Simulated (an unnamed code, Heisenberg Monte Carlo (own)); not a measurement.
## Cr2HgS4: checking a spin model with pencil and paper

Given the computed couplings of Cr2HgS4, work out by hand what they imply, and check the program's own numbers.

Program: the unnamed code. Level of theory: PBE with U = 3.5 eV on Cr d; plane-wave spin-polarised DFT, collinear, default PAW files, exchange couplings from one run's states. Results are calculated unless marked as measured.

### Step 1. The structure

Symmetry: Fd-3m, No. 227, cubic system. Conventional cell: a = 10.300 Å, b = 10.300 Å, c = 10.300 Å, α = 90.00°, β = 90.00°, γ = 90.00°. Cr has 6 S at 2.42 Å nearest. Nearest to Hg lie 4 S at 2.51 Å. Nearest to S lie 3 Cr at 2.42 Å and 1 Hg at 2.51 Å. Farther neighbours and most contacts between anions are not listed.

Coordinates:

```cif
data_structure
_symmetry_space_group_name_H-M 'Fd-3m:1'
_symmetry_Int_Tables_number 227
_cell_length_a 10.3005
_cell_length_b 10.3005
_cell_length_c 10.3005
_cell_angle_alpha 90.000
_cell_angle_beta 90.000
_cell_angle_gamma 90.000
_cell_volume 1092.88
loop_
_atom_site_label
_atom_site_type_symbol
_atom_site_symmetry_multiplicity
_atom_site_Wyckoff_symbol
_atom_site_fract_x
_atom_site_fract_y
_atom_site_fract_z
_atom_site_occupancy
Cr1 Cr 16 d 0.12500 0.62500 0.12500 1
Hg1 Hg 8 a 0.50000 0.00000 0.50000 1
S1 S 32 e 0.10907 0.39093 0.10907 1
```

### Step 2. The couplings

Input file input.yaml:

```yaml
crystal:
  lattice:
    - [0.0, 5.15024556, 5.15024556]
    - [5.15024556, 0.0, 5.15024556]
    - [5.15024556, 5.15024556, 0.0]
  atoms:
    - { symbol: Cr, position: [0.125, 0.125, 0.125], spin: 3.0 }
    - { symbol: Cr, position: [0.625, 0.125, 0.125], spin: 3.0 }
    - { symbol: Cr, position: [0.125, 0.125, 0.625], spin: 3.0 }
    - { symbol: Cr, position: [0.125, 0.625, 0.125], spin: 3.0 }
    - { symbol: Hg, position: [0.5, 0.5, 0.5] }
    - { symbol: Hg, position: [0.75, 0.75, 0.75] }
    - { symbol: S, position: [0.89092551, 0.32722347, 0.89092551] }
    - { symbol: S, position: [0.35907449, 0.35907449, 0.92277653] }
    - { symbol: S, position: [0.35907449, 0.35907449, 0.35907449] }
    - { symbol: S, position: [0.92277653, 0.35907449, 0.35907449] }
    - { symbol: S, position: [0.89092551, 0.89092551, 0.89092551] }
    - { symbol: S, position: [0.32722347, 0.89092551, 0.89092551] }
    - { symbol: S, position: [0.35907449, 0.92277653, 0.35907449] }
    - { symbol: S, position: [0.89092551, 0.89092551, 0.32722347] }
magnetization:
  spin_polarized: true
kpoints:
  mp_grid: { grid: [6, 6, 6] }
  band_path:
    path:
      - [0.0, 0.0, 0.0]
      - [0.5, 0.0, 0.5]
      - [0.625, 0.25, 0.625]
      - [0.375, 0.375, 0.75]
      - [0.0, 0.0, 0.0]
      - [0.5, 0.5, 0.5]
      - [0.5, 0.25, 0.75]
    npoints: 11
hamiltonian:
  xc: pbe
  hubbard:
    sites: [{ species: Cr, l: d, u_eff: 3.5, starting_ns: occupation_matrices }]
scf:
  occupations: { method: fermi_dirac, width: 0.1 }
  lower_state_search: "off"
output:
  write_bands: true
  eigenstates:
    nscf_kmesh: { grid: [6, 6, 6] }
    top_band: c108
    exchange_couplings: { magnetic: [{ species: Cr }] }
checkpoint:
  read: ground.run
```

On the command line:

```sh
$ dft run input.yaml --threads 4 --pin off --max-ram 15360MiB --backend cpu --events-out ev --progress --plain --runs-dir out
```

Numbers of over 12 decimals in the logs are rounded to 6 here.

The program printed:

```text
Cr: projections on atomic orbitals take those of the free atom [Ne] 3s2 3p6 3d5 4s1, of charge +0.00 (hamiltonian.pseudopotentials.projection_atoms); the dataset's partial waves leave at most 7.0e-7 of an orbital's norm unspanned inside its sphere
[...]
k-point 0 ↑: bands = [... 68 lower, 6.4608, 7.0399, 7.0399, 7.0399, 7.0638, 7.0638, 7.0638, 8.7180, ... 18 higher]
  k-point 1 ↑: bands = [... 68 lower, 6.7719, 6.8981, 6.9275, 6.9275, 7.1278, 7.1952, 7.1952, 8.2831, ... 18 higher]
  k-point 2 ↑: bands = [... 68 lower, 6.7101, 6.9745, 6.9745, 7.0440, 7.2559, 7.5677, 7.5677, 7.6349, ... 18 higher]
  k-point 15 ↓: bands = [... 68 lower, 11.7395, 11.7395, 11.8876, 11.8876, 12.1307, 12.1307, 12.2154, 12.2154, ... 18 higher]
Occupation matrices written to <dir>
[key lines of the parts left out:]
SCF converged after 3 iterations
Magnetization: 11.9991 μB (77.9996 up, 66.0004 down)
Free energy (F): -48354.466088 eV
Fermi energy:    9.108882 eV
```

Elapsed: 22 min, on 4 threads of Arm Neoverse V1, shared host; peak memory 3.9 GiB; 86 min of CPU time.

This run about the ferromagnetic state, at constrained moments, gave the couplings below. The convention is E = −Σ J_ij e_i·e_j over ordered pairs of unit vectors, so every pair counts twice and J > 0 favours parallel moments. The Cr atoms that carry the moments see the same couplings, so one of them stands for all; s is +1 for neighbours whose moment is parallel in this state and −1 for opposed ones.

```csv
distance (Å),neighbours z,s,J (meV)
3.64,6,+1,8.24
6.31,12,+1,-0.0211
7.28,6,+1,-0.418
7.28,6,+1,-0.405
```

Shells beyond 7.28 Å are left out: from this cut on the running sum stays, over the next shells, within 2.5 % of the sum out to 10.3 Å, so closeness to the program's value is partly built in; the exercise shows the formula.

### Step 3. The molecular field

Replace the neighbours of one spin by their thermal mean, ⟨e_j⟩ = s_j m ẑ. Since each pair enters the energy twice, the spin feels E = −h e_z with h = 2 J₀ m and J₀ = Σ z s J. A classical unit vector in this field has m = L(h/k_BT), and the Langevin function starts as L(x) ≈ x/3. A solution with m ≠ 0 first appears where 2 J₀/(3 k_BT) = 1.

| distance (Å) | z × s × J | term (meV) | running J₀ (meV) | 2 J₀/3k_B (K) |
| --- | --- | --- | --- | --- |
| 3.64 | 6 × (+1) × (8.24) | 49.4 | 49.4 | 382 |
| 6.31 | 12 × (+1) × (-0.0211) | -0.253 | 49.2 | 381 |
| 7.28 | 6 × (+1) × (-0.418) | -2.51 | 46.7 | 361 |
| 7.28 | 6 × (+1) × (-0.405) | -2.43 | 44.2 | 342 |

With k_B = 0.08617 meV/K: T = 2 × 44.25 / (3 × 0.08617) = 342 K. The program, summing all shells, gives 347 K.

### Step 4. Energies of other orders

The energy of a collinear order is −Σ z s J a spin, with the signs s of that order. Summed by program over every pair out to 10.3 Å, against the free energies of self-consistent runs at a smearing of 0.1 eV (meV a magnetic atom, above «ferro ++++»; q in fractions of the reciprocal vectors of the smallest cell):

| typed order | from the couplings | self-consistent | largest moment (μB) |
| --- | --- | --- | --- |
| ferri +++− | 49.8 | 47.1 | 2.92 |
| antiferro ++−− | 66.4 | 62.8 | 2.89 |

### Step 5. What came out

```json
{
  "J₀ from the table": "44.2 meV",
  "mean-field temperature by hand": "342 K",
  "mean-field temperature of the program": "347 K"
}
```

What this shows: The table gives J₀ = 44.2 meV and a mean-field temperature of 342 K, 1.3 % from the program's value. Summed by distance, the neighbours at 3.64 Å support the order most, with 49.4 meV. The negative terms, 3 of 4, work against the order and lower J₀ by 5.19 meV together. The couplings miss the energies of the other orders by up to 6 %; leaving out the last 1 Å of pairs moves the sums by under 0.01 meV. Fluctuations lower the estimate: 169 K by Tyablikov, 193 K by Monte Carlo (own code), smoothed heat-capacity peak and 211 K by its susceptibility peak, against 347 K in mean field. The measured 22 K (Neel temperature, spiral-like AFM order; “Polar phonons and spin-phonon coupling in HgCr2S4 and CdCr2S4” (2007, arxiv:0707.3776)) is not set against the computed temperatures: the state computed is of another kind than the measured one, or its couplings lead away from it.

Caveats: This exercise is set only for crystals whose listed pairs give the program's mean-field value within 4 %, so that agreement is no test of the method. Temperatures are for classical spins of fixed length. The cell is a computed entry of a database, at its computed volume; whether it is the phase that this substance takes at low temperature was not checked, so the results belong to this structure alone. The program's own search for lower states was off in the run that this rests on.

[Logs and program files are shortened in this print: banners, set-up blocks, solver, clock and traceback lines can be left out without a mark of their own.]

[Logs are printed without paths, hosts, clocks, repeated set-up lines and the standing remarks that a program may print on its own settings, such as how far it seeks lower states.]

[Hosts, paths, dates, database ids (printed as entryN), source tags and the programs' standing remarks are cut or masked in the printed files.]

[Where a cell is said to come from a database of computed structures, the database is the Materials Project.]
